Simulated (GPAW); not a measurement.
## How Sn absorbs and reflects light

Aim: the dielectric function of Sn, and the optical constants that follow from it. The cell comes from an older database entry, whose edges can differ from later determinations, mostly by under a per cent.

Program: GPAW 26.7.0. Level of theory: DFT, PBE, plane-wave PAW (GPAW data sets), scalar-relativistic, RPA, optical limit. Results are calculated unless marked as measured.

The database entry behind the starting cell differs from later determinations by our own check (about 0.3 % short, nanocrystals), so it need not match the best structure at ambient conditions.

### 1. The structure

It takes space group Fd-3m (No. 227, cubic). Conventional cell: a = 6.467 Å, b = 6.467 Å, c = 6.467 Å, α = 90.00°, β = 90.00°, γ = 90.00°. Nearest to Sn lie 4 Sn at 2.80 Å.

### 2. Ground state

First the ground state: is it a metal or has it a gap?

This step: DFT, PBE, plane-wave PAW (GPAW data sets), scalar-relativistic, ground state (GPAW 26.7.0).

Contents of gs.py:

```python
from ase import Atoms
from ase.dft.bandgap import bandgap
from gpaw import GPAW, PW, FermiDirac

atoms = Atoms(['Sn', 'Sn'],
              cell=[[0.000000000000, 3.233342800000, 3.233342800000],
                    [3.233342800000, 0.000000000000, 3.233342800000],
                    [3.233342800000, 3.233342800000, 0.000000000000]],
              scaled_positions=[[0.750000000000, 0.750000000000, 0.750000000000],
                                [0.500000000000, 0.500000000000, 0.500000000000]],
              pbc=[True, True, True])
atoms.calc = GPAW(mode=PW(500), xc='PBE', kpts={'size': (6, 6, 6), 'gamma': True},
                  occupations=FermiDirac(0.05), maxiter=150, txt='gs.txt')
print('energy (eV)', atoms.get_potential_energy())
print('Fermi level (eV)', atoms.calc.get_fermi_level())
print('valence electrons', atoms.calc.get_number_of_electrons())
print('gap (eV)', bandgap(atoms.calc, output=None)[0])
print('direct gap (eV)', bandgap(atoms.calc, direct=True, output=None)[0])
atoms.calc.write('gs.gpw')
```

Launch:

```sh
> OMP_NUM_THREADS=1 python gs.py
```

Numbers of over 12 decimals in the logs are rounded to 6 here.

The log of the run:

```text
__  _  _
 | _ |_)|_||  |
 |__||  | ||/\| - 26.7.0

Versions:
  Python: 3.12.14
  ASE:    3.29.0
  Numpy:  2.5.5
  Scipy:  1.18.1
  Libxc:  7.0.0

Input parameters:
  mode=PW(ecut=500.0),
  kpts=MonkhorstPack(size=(6, 6, 6), gamma=True),
  maxiter=150,
  occupations=Occupations(name='fermi-dirac', width=0.05, fixmagmom=False),
  xc=XC(name='PBE')

Diagonalizing LCAO Hamiltonian
Converting LCAO to pw mode

            Sn

       Sn

Atoms  # Å, Bohr magnetons
|   | symbol |        x |        y |        z |    initial magnetic moments |
| 0 |     Sn | 4.850014 | 4.850014 | 4.850014 | ( 0.0000,  0.0000,  0.0000) |
| 1 |     Sn | 3.233343 | 3.233343 | 3.233343 | ( 0.0000,  0.0000,  0.0000) |

Unit cell  # Å
| periodic |        x |        y |        z |  lengths |    angles |
|      yes | 0.000000 | 3.233343 | 3.233343 | 4.572637 | 60.000000 |
|      yes | 3.233343 | 0.000000 | 3.233343 | 4.572637 | 60.000000 |
|      yes | 3.233343 | 3.233343 | 0.000000 | 4.572637 | 60.000000 |

Number of symmetries: 24
Symmetry operations  # r_c * U_cc + t_c -> r_c
|    | kind |            matrix            |
|  0 |  E   |  1, 0, 0,  0, 1, 0,  0, 0, 1 |
|  1 |  σ   |  1, 0, 0,  0, 0, 1,  0, 1, 0 |
|  2 |  σ   |  1, 0,-1,  0, 1,-1,  0, 0,-1 |
|  3 |  C3  |  1, 0,-1,  0, 0,-1,  0, 1,-1 |
|  4 |  C3  |  1,-1, 0,  0,-1, 1,  0,-1, 0 |
|  5 |  σ   |  1,-1, 0,  0,-1, 0,  0,-1, 1 |
|  6 |  σ   |  0, 1, 0,  1, 0, 0,  0, 0, 1 |
|  7 |  C3  |  0, 1, 0,  0, 0, 1,  1, 0, 0 |
|  8 |  C2  |  0, 1,-1,  1, 0,-1,  0, 0,-1 |
|  9 |  S4  |  0, 1,-1,  0, 0,-1,  1, 0,-1 |
| 10 |  C3  |  0, 0, 1,  1, 0, 0,  0, 1, 0 |
| 11 |  σ   |  0, 0, 1,  0, 1, 0,  1, 0, 0 |
| 12 |  S4  |  0, 0,-1,  1, 0,-1,  0, 1,-1 |
| 13 |  C3  |  0, 0,-1,  0, 1,-1,  1, 0,-1 |
| 14 |  S4  |  0,-1, 1,  1,-1, 0,  0,-1, 0 |
| 15 |  C2  |  0,-1, 1,  0,-1, 0,  1,-1, 0 |
| 16 |  C3  |  0,-1, 0,  1,-1, 0,  0,-1, 1 |
| 17 |  S4  |  0,-1, 0,  0,-1, 1,  1,-1, 0 |
| 18 |  S4  | -1, 1, 0, -1, 0, 1, -1, 0, 0 |
| 19 |  C3  | -1, 1, 0, -1, 0, 0, -1, 0, 1 |
| 20 |  C3  | -1, 0, 1, -1, 1, 0, -1, 0, 0 |
| 21 |  S4  | -1, 0, 1, -1, 0, 0, -1, 1, 0 |
| 22 |  σ   | -1, 0, 0, -1, 1, 0, -1, 0, 1 |
| 23 |  C2  | -1, 0, 0, -1, 0, 1, -1, 1, 0 |

BZ-sampling:
  Number of BZ points: 216
  Number of IBZ points: 16

  Monkhorst-Pack size: [6, 6, 6]
  Monkhorst-Pack shift: [0.083333, 0.083333, 0.083333]

K-points  # in reciprocal-cell coordinates
|     |                                coordinates |     weight |
|   0 | (  0.00000000,   0.00000000,   0.00000000) | 0.00462963 |
|   1 | (  0.16666667,   0.16666667,   0.00000000) | 0.02777778 |
|   2 | (  0.16666667,   0.16666667,   0.16666667) | 0.03703704 |
|   3 | (  0.33333333,   0.16666667,   0.16666667) | 0.05555556 |
|   4 | (  0.33333333,   0.33333333,  -0.33333333) | 0.05555556 |
|   5 | (  0.33333333,   0.33333333,   0.00000000) | 0.02777778 |
|   6 | (  0.33333333,   0.33333333,   0.16666667) | 0.11111111 |
|   7 | (  0.33333333,   0.33333333,   0.33333333) | 0.03703704 |
|   8 | (  0.50000000,   0.33333333,  -0.33333333) | 0.11111111 |
|   9 | (  0.50000000,   0.33333333,  -0.16666667) | 0.05555556 |
| ... |                                            |            |
|  15 | (  0.50000000,   0.50000000,   0.50000000) | 0.01851852 |

Plane wave coefficients: 1759
Cutoff: 500.0 eV

Spin-components: 1 (collinear spins)
Bands:           18
Projectors:      12
Spin-degeneracy: 2
Datatype:        complex128

Parallelization:
  kpt:    1
  domain: 1
  band:   1

Density:
  Valence electrons: 28.0
  Components: 1
  Grid points: [24 24 24]
  Charge: 0.0  # |e|

Potential:
  Grid points: [24 24 24]

species:
  Sn:
    name:    Tin
    id:
    Z:       50.0
    valence: 14
    core:    36
    charge:  0.0  # [|e|]
    compensation charges:
      type: gauss
      rc: 0.38  # [Å]
      lmax: 2
    cutoffs:
      filter: 2.23  # [Å]
      core: 2.35  # [Å]
    projectors
    | kind |    occ | energy [eV] | rcut [Å] |
    |   5s |  2.000 |     -10.538 |    1.201 |
    |   5p |  2.000 |      -3.696 |    1.270 |
    |   4d | 10.000 |     -25.845 |    1.185 |
    |    s |        |      16.674 |    1.201 |
    |    p |        |      23.515 |    1.270 |
    |    d |        |       1.367 |    1.185 |

    Using partial waves for Sn as LCAO basis

Reference energy: -336021.386614  # eV

eigensolver:
  PPCG
  Converge bands: occupied
  niter=2

density mixing:
  MSR1-Mixer
  Pratt-step length: 0.05
  Maximum mixing coefficient: 0.75
  Old densities: 10
  SVD Regularization: 0.005
  Good broyden scale: 1.0
  Trust region scale: 1.0
  Backstep threshold: 4.0
  History deletion threshold: 6.0
  Fourier metric: weight=20.0, sigma=0.015

occupation numbers:
  Fermi-Dirac:
    width: 0.0500  # eV

poisson solver:
  ecut: 4000.0  # eV

xc functional:
  name: PBE with 2 nearest neighbor stencil

convergence criteria:
- Maximum [total energy] change in last 3 cyles: 0.0005 eV / valence electron
- Maximum integral of absolute [dens]ity change: 0.0001 electrons / valence electron
- Maximum integral of absolute [eigenst]ate change: 4e-08 eV^2 / valence electron
maximum number of iterations: 150

SCF iterations
|iter     |      energy | eigst |  dens |
|iter:   1||   -8.037645 | +0.05 |       |
|iter:   2||   -8.042584 | -2.08 | -1.44 |
|iter:   3||   -8.013294 | -2.47 | -1.47 |
|iter:   4||   -8.017447 | -2.97 | -1.95 |
|iter:   5||   -8.018587c| -4.03 | -2.55 |
|iter:   6||   -8.018730c| -5.02 | -3.08 |
|iter:   7||   -8.018732c| -6.46 | -4.23c|
|iter:   8||   -8.018733c| -7.02 | -4.60c|
|iter:   9||   -8.018733c| -7.59c| -5.03c|

Converged in 9 steps
SCF loop duration: 8.409 s (0.934 s/step)
Energy contributions relative to reference atoms: (reference = -336021.386614)

Energy contributions:
  Kinetic:          12.165079
  Coulomb:         -11.084774
  Zero:              0.054372
  External:          0.000000
  Xc:               -9.152324
  Entropy:          -0.002172
  Spinorbit:         0.000000
  ----------------------------
  Free energy:      -8.019819
  Extrapolated:     -8.018733

dipole moment: (4.496911, 4.496911, 4.496911)  # |e|*Ang

Fermi level: 5.060
Eigenvalues  # (at kpt = [0.000, 0.000, 0.000])
| band index |      eig [eV] | occ [0-2] |
|          0 |       -16.627 |     2.000 |
|        ... |               |           |
|          4 |       -16.568 |     2.000 |
|          5 |       -16.248 |     2.000 |
|          6 |       -16.248 |     2.000 |
|          7 |       -16.248 |     2.000 |
|          8 |       -16.240 |     2.000 |
|          9 |       -16.240 |     2.000 |
|         10 |        -5.593 |     2.000 |
|         11 |         4.526 |     2.000 |
|         12 |         5.144 |     0.317 |
|         13 |         5.144 |     0.317 |
|         14 |         5.144 |     0.317 |
|         15 |         7.220 |     0.000 |
|         16 |         7.220 |     0.000 |
|         17 |         7.220 |     0.000 |

No gap
No difference between direct/indirect transitions

--- standard output ---
energy (eV) -8.018733
Fermi level (eV) 5.060117
valence electrons 28.0
gap (eV) 0.0
direct gap (eV) 0.0
```

Elapsed: 9.9 s, on 1 thread of Arm Neoverse V1, shared host; peak memory 0.15 GiB.

Read-outs, printed or worked out from the files:

* energy: -8.019 eV
* Fermi energy: 5.060 eV
* electrons: 28

There are states at the Fermi level within the smearing, so the occupations stay smeared and the carriers get a Drude term.

### 3. Bands for the response

At the fixed density, many empty bands are solved on the mesh of the response, since the spectrum sums over them.

This step: DFT, PBE, plane-wave PAW (GPAW data sets), scalar-relativistic, bands at fixed density (GPAW 26.7.0).

Contents of nscf.py:

```python
from ase.dft.bandgap import bandgap
from gpaw import GPAW, FermiDirac

calc = GPAW('gs.gpw').fixed_density(kpts={'size': (12, 12, 12), 'gamma': True}, nbands=52, convergence={'bands': 46},
                                    occupations=FermiDirac(0.05), txt='nscf.txt')
print('gap (eV)', bandgap(calc, output=None)[0])
print('direct gap (eV)', bandgap(calc, direct=True, output=None)[0])
print('top band over the Fermi level (eV)', min(calc.get_eigenvalues(kpt=k)[45] for k in range(len(calc.get_ibz_k_points()))) - calc.get_fermi_level())
calc.write('full.gpw', mode='all')
```

Launch:

```sh
> OMP_NUM_THREADS=1 python nscf.py
```

The log of the run:

```text
Diagonalizing LCAO Hamiltonian
Converting LCAO to pw mode
convergence criteria:
- Maximum integral of absolute [eigenst]ate change: 4e-08 eV^2 / valence electron
maximum number of iterations: 150

SCF iterations
|iter     |      energy | eigst |  dens |
|iter:   1||             | +3.60 |       |
|iter:   2||             | +2.19 |       |
|iter:   3||             | +1.26 |       |
|iter:   4||             | +0.15 |       |
|iter:   5||             | -0.77 |       |
|iter:   6||             | -1.66 |       |
|iter:   7||             | -2.40 |       |
|iter:   8||             | -3.25 |       |
|iter:   9||             | -3.99 |       |
|iter:  10||             | -4.81 |       |
|iter:  11||             | -5.53 |       |
|iter:  12||             | -6.32 |       |
|iter:  13||             | -6.96 |       |
|iter:  14||             | -7.52c|       |
SCF steps: 14
  __  _  _
 | _ |_)|_||  |
 |__||  | ||/\| - 26.7.0

Versions:
  Python: 3.12.14
  ASE:    3.29.0
  Numpy:  2.5.5
  Scipy:  1.18.1
  Libxc:  7.0.0

Input parameters:
  mode=PW(ecut=500.0),
  convergence={'bands': 46},
  gpts=array([24, 24, 24]),
  kpts=MonkhorstPack(size=(12, 12, 12), gamma=True),
  maxiter=150,
  nbands=52,
  occupations=Occupations(name='fermi-dirac', width=0.05, fixmagmom=False),
  parallel={},
  xc=XC(name='PBE')

--- standard output ---
gap (eV) 0.0
direct gap (eV) 0.0
top band over the Fermi level (eV) 28.092732
```

The job ended after 2.7 min (1 thread; peak memory 0.27 GiB).

(Part 1 of 2 ends here.)

[Machine, clock and banner lines and Python warnings are left out of the logs.]

[Logs are printed without paths, hosts, clocks, repeated set-up lines and the standing remarks that a program may print on its own settings, such as how far it seeks lower states.]

[Hosts, paths, dates, database ids (printed as entryN), source tags and the programs' standing remarks are cut or masked in the printed files.]
